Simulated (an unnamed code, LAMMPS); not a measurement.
# Glassy 39BaO-61TiO2 (mol %) (94 atoms): where an added charge goes

Does an extra electron or hole in glassy 39BaO-61TiO2 (mol %) (94 atoms) stay spread out, or do the atoms trap it?

Calculated with the unnamed code; Kohn-Sham DFT, PBE, PAW (set soft_1), plane waves.

### Step 1. The structure

The cell holds 94 atoms: 14 Ba, 22 Ti and 58 O. Cell: a = 11.335 Å, b = 11.335 Å, c = 11.335 Å, α = 90.0°, β = 90.0°, γ = 90.0°. 94 atoms (14 Ba, 22 Ti, 58 O) placed at random at 4.7 g/cm³, melted at 4000 K for 10 ps at fixed volume with the Morse and Coulomb pair potential with partial charges (Pedone, Malavasi, Menziani, Cormack and Segre, J. Phys. Chem. B 110, 11780 (2006)). Quenched from 4000 K to 300 K at 50 K/ps and fixed volume, held 10 ps at zero pressure, then minimised at fixed cell.

Limits known from the start: The quench rate of 50 K/ps far exceeds what a furnace or splat quench reaches, so expect more defects and frozen-in strain than in a real sample. The network of bonds at the start is that of the classical potential that made the cell, and needn't be the one that DFT or experiment would give. The Brillouin zone is sampled at Γ only, in a cell whose shortest periodic width is 11 Å. Spin–orbit coupling is left out, which matters for the levels of the heavy elements.

### Step 2. Single point at the start

A single point comes first, to see the forces before anything moves.

input.yaml

```yaml
crystal:
  lattice:
    - [11.33512, 0.0, 0.0]
    - [0.0, 11.33512, 0.0]
    - [0.0, 0.0, 11.33512]
  atoms:
    - { symbol: Ba, position: [0.67328, 0.91491, 0.90609] }
    - { symbol: Ba, position: [0.71754, 0.17376, 0.13267] }
    - { symbol: Ba, position: [0.19606, 0.12174, 0.24603] }
    - { symbol: Ba, position: [0.9816, 0.66978, 0.24039] }
    - { symbol: Ba, position: [0.25928, 0.75016, 0.79577] }
    - { symbol: Ba, position: [0.14156, 0.18805, 0.61913] }
    - { symbol: Ba, position: [0.39702, 0.96273, 0.59145] }
    - { symbol: Ba, position: [0.80281, 0.38427, 0.5913] }
    - { symbol: Ba, position: [0.41518, 0.00087, 0.93077] }
    - { symbol: Ba, position: [0.69607, 0.9343, 0.55115] }
    - { symbol: Ba, position: [0.69351, 0.4418, 0.91908] }
    - { symbol: Ba, position: [0.47547, 0.60681, 0.09218] }
    - { symbol: Ba, position: [0.87671, 0.66694, 0.90589] }
    - { symbol: Ba, position: [0.84745, 0.67293, 0.55133] }
    - { symbol: Ti, position: [0.49094, 0.96713, 0.26605] }
    - { symbol: Ti, position: [0.17348, 0.19943, 0.93691] }
    - { symbol: Ti, position: [0.48645, 0.68334, 0.43407] }
    - { symbol: Ti, position: [0.25174, 0.7917, 0.15013] }
    - { symbol: Ti, position: [0.60466, 0.19952, 0.76041] }
    - { symbol: Ti, position: [0.59276, 0.20583, 0.43198] }
    - { symbol: Ti, position: [0.94449, 0.38433, 0.10567] }
    - { symbol: Ti, position: [0.7023, 0.48377, 0.28825] }
    - { symbol: Ti, position: [0.16733, 0.50545, 0.99354] }
    - { symbol: Ti, position: [0.96871, 0.92281, 0.76459] }
    - { symbol: Ti, position: [0.3773, 0.42686, 0.78894] }
    - { symbol: Ti, position: [0.09914, 0.49537, 0.68995] }
    - { symbol: Ti, position: [0.21784, 0.64596, 0.44083] }
    - { symbol: Ti, position: [0.34448, 0.37666, 0.38505] }
    - { symbol: Ti, position: [0.73428, 0.81346, 0.20682] }
    - { symbol: Ti, position: [0.56658, 0.66574, 0.73484] }
    - { symbol: Ti, position: [0.89408, 0.18596, 0.86401] }
    - { symbol: Ti, position: [0.09072, 0.9065, 0.49923] }
    - { symbol: Ti, position: [0.89788, 0.097, 0.3712] }
    - { symbol: Ti, position: [0.43275, 0.26944, 0.11086] }
    - { symbol: Ti, position: [0.98665, 0.96336, 0.0653] }
    - { symbol: Ti, position: [0.05318, 0.37471, 0.40036] }
    - { symbol: O, position: [0.74385, 0.11965, 0.38224] }
    - { symbol: O, position: [0.94652, 0.5355, 0.7225] }
    - { symbol: O, position: [0.82444, 0.51475, 0.38528] }
    - { symbol: O, position: [0.76212, 0.24494, 0.79021] }
    - { symbol: O, position: [0.13729, 0.55251, 0.84439] }
    - { symbol: O, position: [0.04307, 0.40151, 0.56338] }
    - { symbol: O, position: [0.32852, 0.45837, 0.94013] }
    - { symbol: O, position: [0.13217, 0.3478, 0.0205] }
    - { symbol: O, position: [0.34628, 0.74256, 0.50209] }
    - { symbol: O, position: [0.09469, 0.7685, 0.43389] }
    - { symbol: O, position: [0.16481, 0.61188, 0.60056] }
    - { symbol: O, position: [0.85615, 0.85301, 0.10627] }
    - { symbol: O, position: [0.20145, 0.63521, 0.07667] }
    - { symbol: O, position: [0.43979, 0.56519, 0.75128] }
    - { symbol: O, position: [0.8676, 0.05596, 0.96598] }
    - { symbol: O, position: [0.95822, 0.98721, 0.46733] }
    - { symbol: O, position: [0.54636, 0.37026, 0.08289] }
    - { symbol: O, position: [0.48266, 0.13238, 0.18432] }
    - { symbol: O, position: [0.88257, 0.29118, 0.99473] }
    - { symbol: O, position: [0.27528, 0.70415, 0.28368] }
    - { symbol: O, position: [0.92251, 0.06926, 0.74186] }
    - { symbol: O, position: [0.51932, 0.81642, 0.34405] }
    - { symbol: O, position: [0.57267, 0.57129, 0.34515] }
    - { symbol: O, position: [0.63088, 0.67716, 0.89445] }
    - { symbol: O, position: [0.44639, 0.27775, 0.44768] }
    - { symbol: O, position: [0.79156, 0.82212, 0.35008] }
    - { symbol: O, position: [0.9938, 0.52205, 0.04785] }
    - { symbol: O, position: [0.57087, 0.04913, 0.72528] }
    - { symbol: O, position: [0.96361, 0.22862, 0.42587] }
    - { symbol: O, position: [0.84193, 0.83779, 0.72896] }
    - { symbol: O, position: [0.35928, 0.35007, 0.22902] }
    - { symbol: O, position: [0.67925, 0.55222, 0.70588] }
    - { symbol: O, position: [0.59361, 0.15815, 0.927] }
    - { symbol: O, position: [0.52277, 0.05324, 0.40142] }
    - { symbol: O, position: [0.01449, 0.87933, 0.90743] }
    - { symbol: O, position: [0.34422, 0.93069, 0.21628] }
    - { symbol: O, position: [0.65119, 0.33481, 0.34371] }
    - { symbol: O, position: [0.09574, 0.08761, 0.02617] }
    - { symbol: O, position: [0.35052, 0.52511, 0.43473] }
    - { symbol: O, position: [0.11466, 0.52722, 0.37618] }
    - { symbol: O, position: [0.48902, 0.80785, 0.75944] }
    - { symbol: O, position: [0.62192, 0.92263, 0.16855] }
    [... 10 atom lines left out ...]
    - { symbol: O, position: [0.34894, 0.80312, 0.02329] }
    - { symbol: O, position: [0.31905, 0.20736, 0.02049] }
    - { symbol: O, position: [0.01374, 0.35276, 0.24195] }
    - { symbol: O, position: [0.57996, 0.70766, 0.5641] }
    - { symbol: O, position: [0.08235, 0.89166, 0.65839] }
    - { symbol: O, position: [0.93905, 0.05933, 0.22325] }
kpoints:
  mp_grid: { grid: [1, 1, 1] }
hamiltonian:
  xc: pbe
  pseudopotentials: { kind: paw, paw: { folder: soft_1 } }
scf:
  occupations: { method: fermi_dirac, width: 0.025 }
output:
  forces: true
```

Command:

```console
dft run input.yaml --threads 4 --pin off --max-ram 8192MiB --backend cpu --events-out ev --progress --plain --runs-dir out
```

Log:

```text
[...]
Pseudopotentials: kind: paw
Pseudopotential: Ba, paw, valence charge 10, recommended cutoff 420 eV (normal), soft_1/Ba.paw
Pseudopotential: Ti, paw, valence charge 12, recommended cutoff 420 eV (normal), soft_1/Ti.paw
Pseudopotential: O, paw, valence charge 6, recommended cutoff 420 eV (normal), soft_1/O.paw
[... 5 lines on functional and potentials left out ...]
Crystal: 94 atoms, lattice volume = 1456.392 Å³
Basis set: ecut = 420 eV, 28425 PW (Γ), exchange–correlation on 160×160×160 points (8 copies of the dense FFT grid, shifted against one another)
Bands: 470, of which v1, the nominal top of the filled ones, is band 376 counted from 1 (375 counted from 0)
Symmetry: 1 space group operations
Space group: P1 (ITA 1), of the structure as read, at distance tolerance 1.1e-4 Å
k-points: 1
[... 7 lines on functional and potentials left out ...]
Initial density: superposition of atomic densities (chi_scale 0.1, normalization cell, long waves 1 % of neutral atoms (reshape's long-wave potential 1.01 eV rms, cloud 2.81 Å wide))
Initial wavefunctions: pseudopotential atomic-orbital guess
[...]
SCF iter   1: F=—  HF=-171359.955860 eV  |F-HF|=—  |Δ(HF+E_count)|=         —  Δρ=7.36e-2  dr2=3.36e2  ethr=3.10e-3  ⟨swp⟩=9.0  Hψ=2170  notcnv=0  defer=58
preconditioner: auto → Kerker (q_TF=auto, 2.444 Å⁻¹)  [metal: Δε(μ)=0.034 eV  Ē_g=10.767 eV  σ=0.025 eV  W_gap=0.32  n_scr=364 (ndim 8)  ℏωp=22.8 eV  f_vac=0.003  D(μ)=47.78/eV (n_scr^D=364)]
[...]
SCF iter   9: F=—  HF=-171332.690579 eV  |F-HF|=—  |Δ(HF+E_count)|=   9.98e-2  Δρ=1.89e-3  dr2=1.65e-1  ethr=8.11e-5  ⟨swp⟩=4.0  Hψ=775  notcnv=0  defer=90
SCF iter  10: F=—  HF=-171332.653286 eV  |F-HF|=—  |Δ(HF+E_count)|=   3.73e-2  Δρ=4.15e-4  dr2=4.83e-3  ethr=2.19e-5  ⟨swp⟩=5.0  Hψ=674  notcnv=0  defer=56
automatic band count: iteration 10 solves 436 bands in place of 470: the levels show a gap, and the empty bands left out lie too high to hold charge; the band table lists the bands solved (type scf.n_extra_bands for more)
SCF iter  11: F=—  HF=-171332.652913 eV  |F-HF|=—  |Δ(HF+E_count)|=   3.73e-4  Δρ=1.40e-4  dr2=5.74e-4  ethr=6.42e-7  ⟨swp⟩=2.0  Hψ=653  notcnv=0  defer=56
SCF iter  12: F=—  HF=-171332.652810 eV  |F-HF|=—  |Δ(HF+E_count)|=   1.02e-4  Δρ=4.86e-5  dr2=4.26e-5  ethr=7.63e-8  ⟨swp⟩=2.0  Hψ=666  notcnv=0  defer=56
SCF iter  13: F=—  HF=-171332.650338 eV  |F-HF|=—  |Δ(HF+E_count)|=   2.47e-3  Δρ=2.32e-5  dr2=8.41e-6  ethr=5.67e-9  ⟨swp⟩=2.0  Hψ=781  notcnv=0  defer=56
SCF iter  14: F=—  HF=-171332.650340 eV  |F-HF|=—  |Δ(HF+E_count)|=   1.55e-6  Δρ=8.68e-6  dr2=1.18e-6  ethr=1.12e-9  ⟨swp⟩=2.0  Hψ=696  notcnv=0  defer=56
SCF iter  15: F=—  HF=-171332.650340 eV  |F-HF|=—  |Δ(HF+E_count)|=   2.44e-7  Δρ=2.57e-6  dr2=1.17e-7  ethr=1.57e-10  ⟨swp⟩=2.0  Hψ=653  notcnv=0  defer=56
SCF iter  16: F=-171332.650340 eV  HF=-171332.650340 eV  |F-HF|=6.98e-10  |Δ(HF+E_count)|=   4.02e-8  Δρ=1.02e-6  dr2=1.62e-8  ethr=1.33e-11  ⟨swp⟩=4.0  Hψ=1319  notcnv=0
SCF 1 converged in 16 iterations: F = -171332.650340 eV  dr2 = 1.62e-8
[...]
SCF converged after 16 iterations
Free energy (F): -171332.650340 eV
Harris-Foulkes:  -171332.650340 eV  (|F-HF|=6.98e-10)
Internal energy: -171332.650340 eV  (E = F + TS)
E sigma→0 (E₀):  -171332.650340 eV
Fermi energy:    8.361544 eV
--- Per-component energies (eV) ---
[...]
Σ components = -171332.650340   (vs F -171332.650340, Δ=0.00e0)
--- Forces (eV/Å), atoms counted from 1 ---
  atom   1  Ba     1.17044846    -0.14113353    -0.20945225
  atom   2  Ba    -0.02378629     0.00967039     0.02169999
  atom   3  Ba    -0.05150671    -0.04109069    -0.31283911
  atom   4  Ba     0.33519513    -0.19362453    -0.04952026
[...]
atom  94  O      0.60343135    -0.07109260    -1.26772549
  max |Σ_I F_I| component: 1.94e-5 eV/Å
```

The job ended after 29 s (4 threads of Arm Neoverse V2, shared host; peak memory 2.3 GiB; 1.8 min of CPU time).

Reading the cycles: dr2 is the Hartree energy of the density residual (eV), the measure of convergence; HF is the Harris–Foulkes estimate of the energy, which meets the free energy F at convergence.

The r.m.s. force at the start is 0.72 eV/Å.

[end of part 1 of 5]

[Logs are printed without paths, hosts, clocks, repeated set-up lines and the standing remarks that a program may print on its own settings, such as how far it seeks lower states.]

[Hosts, paths, dates, database ids (printed as entryN), source tags and the programs' standing remarks are cut or masked in the printed files.]
